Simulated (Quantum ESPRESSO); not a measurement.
# BN (F-43m): what a setting does to the phonons, part 3 of 4

Wanted: convergence of the phonon frequencies of BN (F-43m).

Quantum ESPRESSO 7.5; DFT LDA, scalar-relativistic, plane waves, PseudoDojo norm-conserving pseudopotentials.

So far. Step 6 (Zone-centre analysis): The rule moves no optical mode by more than 0.1 cm⁻¹. Step 7 (The LO-TO splitting (1 0 0)): The field moves one mode, from 1069 to 1301 cm⁻¹; the others stay.

## Step 11: Linear response at Γ, k mesh 6×6×6

It starts from a fresh copy of the ground state of step 10.

Input file ph.in:

```
phonons
&INPUTPH
  prefix = 'x'
  outdir = './tmp'
  fildyn = 's.dyn'
  tr2_ph = 1.0d-18
  epsil  = .true.
/
0.000000000000 0.000000000000 0.000000000000
```

Launch:

```bash
$ OMP_NUM_THREADS=1 mpirun -n 4 ph.x -nk 4 -in ph.in > ph.out
```

Output:

```text
[banners, grids, parts of the stress and lines that vanish by symmetry left out]
[banner, memory and clock lines left out]
Program PHONON v.7.5

[...]
Exchange-correlation= PW
                           (   1   4   0   0   0   0   0)
[...]
kinetic-energy cut-off    =      92.0000  Ry
     charge density cut-off    =     368.0000  Ry
     convergence threshold     =      1.0E-18
[...]
Exchange-correlation= PW
                           (   1   4   0   0   0   0   0)
[...]
q = (   0.0000000   0.0000000   0.0000000 )
     25 Sym.Ops. (with q -> -q+G )
     G cutoff =  213.4776  (   9257 G-vectors)     FFT grid: ( 30, 30, 30)
     number of k points=    16
[...]
Mode symmetry, T_d (-43m)  point group:
[...]
Dielectric constant
[...]
End of electric fields calculation
          Dielectric constant in cartesian axis
          (       4.602644018       0.000000000      -0.000000000 )
[...]
Ey  (        0.00000        1.86868       -0.00000 )
      Ez  (        0.00000       -0.00000        1.86868 )
           atom    2  N     Mean Z*:       -1.91511
      Ex  (       -1.91511       -0.00000       -0.00000 )
      Ey  (       -0.00000       -1.91511        0.00000 )
      Ez  (       -0.00000        0.00000       -1.91511 )
          Effective charges Sum: Mean:       -0.04642
[...]
Effective charges (d Force / dE) in cartesian axis with asr applied:
           atom    1  B     Mean Z*:        1.89190
[...]
atom    2  N     Mean Z*:       -1.89190
[...]
q = (    0.000000000   0.000000000   0.000000000 )
[...]
freq (    1) =       0.052547 [THz] =       1.752770 [cm-1]
     freq (    2) =       0.052547 [THz] =       1.752770 [cm-1]
     freq (    3) =       0.052547 [THz] =       1.752770 [cm-1]
     freq (    4) =      32.053260 [THz] =    1069.181665 [cm-1]
     freq (    5) =      32.053260 [THz] =    1069.181665 [cm-1]
     freq (    6) =      32.053260 [THz] =    1069.181665 [cm-1]
[...]
Mode symmetry, T_d (-43m)  point group:
     freq (   1-   3) =          1.8  [cm-1]   --> T_2  G_15 P_4   I+R
     freq (   4-   6) =       1069.2  [cm-1]   --> T_2  G_15 P_4   I+R
```

It took 8.6 s on 4 MPI ranks of Arm Neoverse V1, shared host.

## Step 12: Self-consistent run for the response, k mesh 8×8×8

Input file scf.in:

```
&CONTROL
  calculation = 'scf'
  prefix      = 'x'
  outdir      = './tmp'
  pseudo_dir  = './pseudo'
  tprnfor     = .true.
  tstress     = .true.
/
&SYSTEM
  ibrav       = 0
  nat         = 2
  ntyp        = 2
  ecutwfc     = 92.0
  occupations = 'fixed'
  nbnd        = 6
/
&ELECTRONS
  conv_thr         = 1.0d-12
  mixing_beta      = 0.7
  electron_maxstep = 100
/
ATOMIC_SPECIES
 B      10.8100  B.upf
 N      14.0070  N.upf
CELL_PARAMETERS angstrom
    -1.790680992    0.000000000    1.790680992
     0.000000000    1.790680992    1.790680992
    -1.790680992    1.790680992    0.000000000
ATOMIC_POSITIONS crystal
 B      0.000000000   0.000000000   0.000000000
 N      0.750000000   0.750000000   0.750000000
K_POINTS automatic
 8 8 8 0 0 0
```

Launch:

```bash
$ OMP_NUM_THREADS=1 mpirun -n 4 pw.x -nk 4 -in scf.in > scf.out
```

Output:

```text
[banners, grids, parts of the stress and lines that vanish by symmetry left out]
[banner, memory and clock lines left out]
Program PWSCF v.7.5

[...]
kinetic-energy cutoff     =      92.0000  Ry
     charge density cutoff     =     368.0000  Ry
     scf convergence threshold =      1.0E-12
[...]
Exchange-correlation= SLA  PW   NOGX NOGC
                           (   1   4   0   0   0   0   0)
[...]
24 Sym. Ops. (no inversion) found
[...]
number of k points=    29
[...]
c_bands:  1 eigenvalues not converged
[...]
c_bands:  1 eigenvalues not converged
[...]
End of self-consistent calculation
[...]
highest occupied, lowest unoccupied level (ev):    11.3618   15.8188
!    total energy              =     -26.85196790 Ry
[...]
convergence has been achieved in  13 iterations
[...]
atom    1 type  1   force =     0.00000000    0.00000000    0.00000000
     atom    2 type  2   force =     0.00000000    0.00000000    0.00000000
     Total force =     0.000000     Total SCF correction =     0.000000
[...]
total   stress  (Ry/bohr**3)                   (kbar)     P=        0.31
[...]
XML data file, charge density, pseudopotentials, collected wavefunctions
```

The job ended after 2.1 s (4 MPI ranks).

## Step 13: Zone-centre response, k mesh 8×8×8

It starts from a fresh copy of the ground state of step 12.

ph.in is that of step 11.

Launch:

```bash
$ OMP_NUM_THREADS=1 mpirun -n 4 ph.x -nk 4 -in ph.in > ph.out
```

Output:

```text
[banners, grids, parts of the stress and lines that vanish by symmetry left out]
[banner, memory and clock lines left out]
Program PHONON v.7.5

[...]
Exchange-correlation= PW
                           (   1   4   0   0   0   0   0)
[...]
kinetic-energy cut-off    =      92.0000  Ry
     charge density cut-off    =     368.0000  Ry
     convergence threshold     =      1.0E-18
[...]
Exchange-correlation= PW
                           (   1   4   0   0   0   0   0)
[...]
q = (   0.0000000   0.0000000   0.0000000 )
     25 Sym.Ops. (with q -> -q+G )
     G cutoff =  213.4776  (   9257 G-vectors)     FFT grid: ( 30, 30, 30)
     number of k points=    29
[...]
Mode symmetry, T_d (-43m)  point group:
[...]
Dielectric constant
[...]
End of electric fields calculation
          Dielectric constant in cartesian axis
          (       4.520637615      -0.000000000       0.000000000 )
[...]
Ey  (        0.00000        1.87717        0.00000 )
      Ez  (       -0.00000        0.00000        1.87717 )
           atom    2  N     Mean Z*:       -1.88249
      Ex  (       -1.88249       -0.00000       -0.00000 )
      Ey  (       -0.00000       -1.88249        0.00000 )
      Ez  (       -0.00000       -0.00000       -1.88249 )
          Effective charges Sum: Mean:       -0.00531
[...]
Effective charges (d Force / dE) in cartesian axis with asr applied:
           atom    1  B     Mean Z*:        1.87983
[...]
atom    2  N     Mean Z*:       -1.87983
[...]
q = (    0.000000000   0.000000000   0.000000000 )
[...]
freq (    1) =      -0.082794 [THz] =      -2.761716 [cm-1]
     freq (    2) =      -0.082794 [THz] =      -2.761716 [cm-1]
     freq (    3) =      -0.082794 [THz] =      -2.761716 [cm-1]
     freq (    4) =      32.038200 [THz] =    1068.679321 [cm-1]
     freq (    5) =      32.038200 [THz] =    1068.679321 [cm-1]
     freq (    6) =      32.038200 [THz] =    1068.679321 [cm-1]
[...]
Mode symmetry, T_d (-43m)  point group:
     freq (   1-   3) =         -2.8  [cm-1]   --> T_2  G_15 P_4   I+R
     freq (   4-   6) =       1068.7  [cm-1]   --> T_2  G_15 P_4   I+R
```

The job ended after 16 s (4 MPI ranks).

## Step 14: Ground state, k mesh 10×10×10

scf.in: that of step 12 with these lines changed.

```diff
@@ -32,2 +32,2 @@
 K_POINTS automatic
- 8 8 8 0 0 0
+ 10 10 10 0 0 0
```

Launch:

```bash
$ OMP_NUM_THREADS=1 mpirun -n 4 pw.x -nk 4 -in scf.in > scf.out
```

Output:

```text
[banners, grids, parts of the stress and lines that vanish by symmetry left out]
[banner, memory and clock lines left out]
Program PWSCF v.7.5

[...]
kinetic-energy cutoff     =      92.0000  Ry
     charge density cutoff     =     368.0000  Ry
     scf convergence threshold =      1.0E-12
[...]
Exchange-correlation= SLA  PW   NOGX NOGC
                           (   1   4   0   0   0   0   0)
[...]
24 Sym. Ops. (no inversion) found
[...]
number of k points=    47
[...]
End of self-consistent calculation
[...]
highest occupied, lowest unoccupied level (ev):    11.3616   15.8188
!    total energy              =     -26.85198553 Ry
[...]
convergence has been achieved in  16 iterations
[...]
atom    1 type  1   force =    -0.00000000   -0.00000000    0.00000000
     atom    2 type  2   force =     0.00000000    0.00000000   -0.00000000
     Total force =     0.000000     Total SCF correction =     0.000000
[...]
total   stress  (Ry/bohr**3)                   (kbar)     P=        0.29
[...]
XML data file, charge density, pseudopotentials, collected wavefunctions
```

Wall time 3.2 s (4 MPI ranks).

## Step 15: Linear response at Γ, k mesh 10×10×10

It starts from a fresh copy of the ground state of step 14.

ph.in is that of step 13.

Launch:

```bash
$ OMP_NUM_THREADS=1 mpirun -n 4 ph.x -nk 4 -in ph.in > ph.out
```

Output:

```text
[banners, grids, parts of the stress and lines that vanish by symmetry left out]
[banner, memory and clock lines left out]
Program PHONON v.7.5

[...]
Exchange-correlation= PW
                           (   1   4   0   0   0   0   0)
[...]
kinetic-energy cut-off    =      92.0000  Ry
     charge density cut-off    =     368.0000  Ry
     convergence threshold     =      1.0E-18
[...]
Exchange-correlation= PW
                           (   1   4   0   0   0   0   0)
[...]
q = (   0.0000000   0.0000000   0.0000000 )
     25 Sym.Ops. (with q -> -q+G )
     G cutoff =  213.4776  (   9257 G-vectors)     FFT grid: ( 30, 30, 30)
     number of k points=    47
[...]
Mode symmetry, T_d (-43m)  point group:
[...]
Dielectric constant
[...]
End of electric fields calculation
          Dielectric constant in cartesian axis
          (       4.508472711       0.000000000       0.000000000 )
[...]
Ey  (        0.00000        1.87824        0.00000 )
      Ez  (       -0.00000        0.00000        1.87824 )
           atom    2  N     Mean Z*:       -1.87880
      Ex  (       -1.87880       -0.00000        0.00000 )
      Ey  (       -0.00000       -1.87880        0.00000 )
      Ez  (       -0.00000        0.00000       -1.87880 )
          Effective charges Sum: Mean:       -0.00056
[...]
Effective charges (d Force / dE) in cartesian axis with asr applied:
           atom    1  B     Mean Z*:        1.87852
[...]
atom    2  N     Mean Z*:       -1.87852
[...]
q = (    0.000000000   0.000000000   0.000000000 )
[...]
freq (    1) =       0.022839 [THz] =       0.761814 [cm-1]
     freq (    2) =       0.022839 [THz] =       0.761814 [cm-1]
     freq (    3) =       0.022839 [THz] =       0.761814 [cm-1]
     freq (    4) =      32.036798 [THz] =    1068.632547 [cm-1]
     freq (    5) =      32.036798 [THz] =    1068.632547 [cm-1]
     freq (    6) =      32.036798 [THz] =    1068.632547 [cm-1]
[...]
Mode symmetry, T_d (-43m)  point group:
     freq (   1-   3) =          0.8  [cm-1]   --> T_2  G_15 P_4   I+R
     freq (   4-   6) =       1068.6  [cm-1]   --> T_2  G_15 P_4   I+R
```

It took 22 s on 4 MPI ranks; 89 s of CPU time.

## Step 16: Linear response at Γ, k mesh 12×12×12

It starts from a fresh copy of the ground state of step 4.

ph.in is that of step 15.

Output:

```text
[banners, grids, parts of the stress and lines that vanish by symmetry left out]
[banner, memory and clock lines left out]
Program PHONON v.7.5

[...]
Exchange-correlation= PW
                           (   1   4   0   0   0   0   0)
[...]
kinetic-energy cut-off    =      92.0000  Ry
     charge density cut-off    =     368.0000  Ry
     convergence threshold     =      1.0E-18
[...]
Exchange-correlation= PW
                           (   1   4   0   0   0   0   0)
[...]
q = (   0.0000000   0.0000000   0.0000000 )
     25 Sym.Ops. (with q -> -q+G )
     G cutoff =  213.4776  (   9257 G-vectors)     FFT grid: ( 30, 30, 30)
     number of k points=    72
[...]
Mode symmetry, T_d (-43m)  point group:
[...]
Dielectric constant
[...]
End of electric fields calculation
          Dielectric constant in cartesian axis
          (       4.506766137      -0.000000000       0.000000000 )
[...]
Ey  (       -0.00000        1.87837        0.00000 )
      Ez  (       -0.00000        0.00000        1.87837 )
           atom    2  N     Mean Z*:       -1.87840
      Ex  (       -1.87840       -0.00000        0.00000 )
      Ey  (       -0.00000       -1.87840        0.00000 )
      Ez  (        0.00000        0.00000       -1.87840 )
          Effective charges Sum: Mean:       -0.00003
[...]
Effective charges (d Force / dE) in cartesian axis with asr applied:
           atom    1  B     Mean Z*:        1.87838
[...]
atom    2  N     Mean Z*:       -1.87838
[...]
q = (    0.000000000   0.000000000   0.000000000 )
[...]
freq (    1) =      -0.069488 [THz] =      -2.317885 [cm-1]
     freq (    2) =      -0.069488 [THz] =      -2.317885 [cm-1]
     freq (    3) =      -0.069488 [THz] =      -2.317885 [cm-1]
     freq (    4) =      32.036583 [THz] =    1068.625397 [cm-1]
     freq (    5) =      32.036583 [THz] =    1068.625397 [cm-1]
     freq (    6) =      32.036583 [THz] =    1068.625397 [cm-1]
[...]
Mode symmetry, T_d (-43m)  point group:
     freq (   1-   3) =         -2.3  [cm-1]   --> T_2  G_15 P_4   I+R
     freq (   4-   6) =       1068.6  [cm-1]   --> T_2  G_15 P_4   I+R
```

Run time: 33 s. Hardware: 4 MPI ranks; 2.2 min of CPU time.

The highest optical mode without the LO-TO term lies at 1068.6 cm⁻¹, +0.0 from the run before.

## Step 17: Self-consistent run for the response, k mesh 14×14×14

scf.in: that of step 14 with these lines changed.

```diff
@@ -32,2 +32,2 @@
 K_POINTS automatic
- 10 10 10 0 0 0
+ 14 14 14 0 0 0
```

Launch:

```bash
$ OMP_NUM_THREADS=1 mpirun -n 4 pw.x -nk 4 -in scf.in > scf.out
```

Output:

```text
[banners, grids, parts of the stress and lines that vanish by symmetry left out]
[banner, memory and clock lines left out]
Program PWSCF v.7.5

[...]
kinetic-energy cutoff     =      92.0000  Ry
     charge density cutoff     =     368.0000  Ry
     scf convergence threshold =      1.0E-12
[...]
Exchange-correlation= SLA  PW   NOGX NOGC
                           (   1   4   0   0   0   0   0)
[...]
24 Sym. Ops. (no inversion) found
[...]
number of k points=   104
[...]
c_bands:  1 eigenvalues not converged
     c_bands:  1 eigenvalues not converged
[...]
End of self-consistent calculation
[...]
highest occupied, lowest unoccupied level (ev):    11.3616   15.8188
!    total energy              =     -26.85198697 Ry
[...]
convergence has been achieved in  14 iterations
[...]
atom    1 type  1   force =    -0.00000000    0.00000000    0.00000000
     atom    2 type  2   force =    -0.00000000    0.00000000   -0.00000000
     Total force =     0.000000     Total SCF correction =     0.000000
[...]
total   stress  (Ry/bohr**3)                   (kbar)     P=        0.28
[...]
XML data file, charge density, pseudopotentials, collected wavefunctions
```

Elapsed: 5.2 s, on 4 MPI ranks; 20 s of CPU time.

## Step 18: Linear response at Γ, k mesh 14×14×14

It starts from a fresh copy of the ground state of step 17.

ph.in is that of step 16.

Launch:

```bash
$ OMP_NUM_THREADS=1 mpirun -n 4 ph.x -nk 4 -in ph.in > ph.out
```

Output:

```text
[banners, grids, parts of the stress and lines that vanish by symmetry left out]
[banner, memory and clock lines left out]
Program PHONON v.7.5

[...]
Exchange-correlation= PW
                           (   1   4   0   0   0   0   0)
[...]
kinetic-energy cut-off    =      92.0000  Ry
     charge density cut-off    =     368.0000  Ry
     convergence threshold     =      1.0E-18
[...]
Exchange-correlation= PW
                           (   1   4   0   0   0   0   0)
[...]
q = (   0.0000000   0.0000000   0.0000000 )
     25 Sym.Ops. (with q -> -q+G )
     G cutoff =  213.4776  (   9257 G-vectors)     FFT grid: ( 30, 30, 30)
     number of k points=   104
[...]
Mode symmetry, T_d (-43m)  point group:
[...]
Dielectric constant
[...]
End of electric fields calculation
          Dielectric constant in cartesian axis
          (       4.506544075      -0.000000000      -0.000000000 )
[...]
Ey  (        0.00000        1.87838        0.00000 )
      Ez  (       -0.00000        0.00000        1.87838 )
           atom    2  N     Mean Z*:       -1.87836
      Ex  (       -1.87836       -0.00000       -0.00000 )
      Ey  (       -0.00000       -1.87836       -0.00000 )
      Ez  (       -0.00000       -0.00000       -1.87836 )
          Effective charges Sum: Mean:        0.00002
[...]
Effective charges (d Force / dE) in cartesian axis with asr applied:
           atom    1  B     Mean Z*:        1.87837
[...]
atom    2  N     Mean Z*:       -1.87837
[...]
q = (    0.000000000   0.000000000   0.000000000 )
[...]
freq (    1) =      -0.060911 [THz] =      -2.031764 [cm-1]
     freq (    2) =      -0.060911 [THz] =      -2.031764 [cm-1]
     freq (    3) =      -0.060911 [THz] =      -2.031764 [cm-1]
     freq (    4) =      32.036591 [THz] =    1068.625650 [cm-1]
     freq (    5) =      32.036591 [THz] =    1068.625650 [cm-1]
     freq (    6) =      32.036591 [THz] =    1068.625650 [cm-1]
[...]
Mode symmetry, T_d (-43m)  point group:
     freq (   1-   3) =         -2.0  [cm-1]   --> T_2  G_15 P_4   I+R
     freq (   4-   6) =       1068.6  [cm-1]   --> T_2  G_15 P_4   I+R
```

Run time: 47 s. Hardware: 4 MPI ranks; 3.1 min of CPU time.

The highest optical mode without the LO-TO term lies at 1068.6 cm⁻¹, +0.0 from the run before.

(Continued in part 4 of 4.)

[Host names and launcher messages were left out of these logs when they were recorded.]

[Logs are printed without paths, hosts, clocks, repeated set-up lines and the standing remarks that a program may print on its own settings, such as how far it seeks lower states.]

[Hosts, paths, dates, database ids (printed as entryN), source tags and the programs' standing remarks are cut or masked in the printed files.]
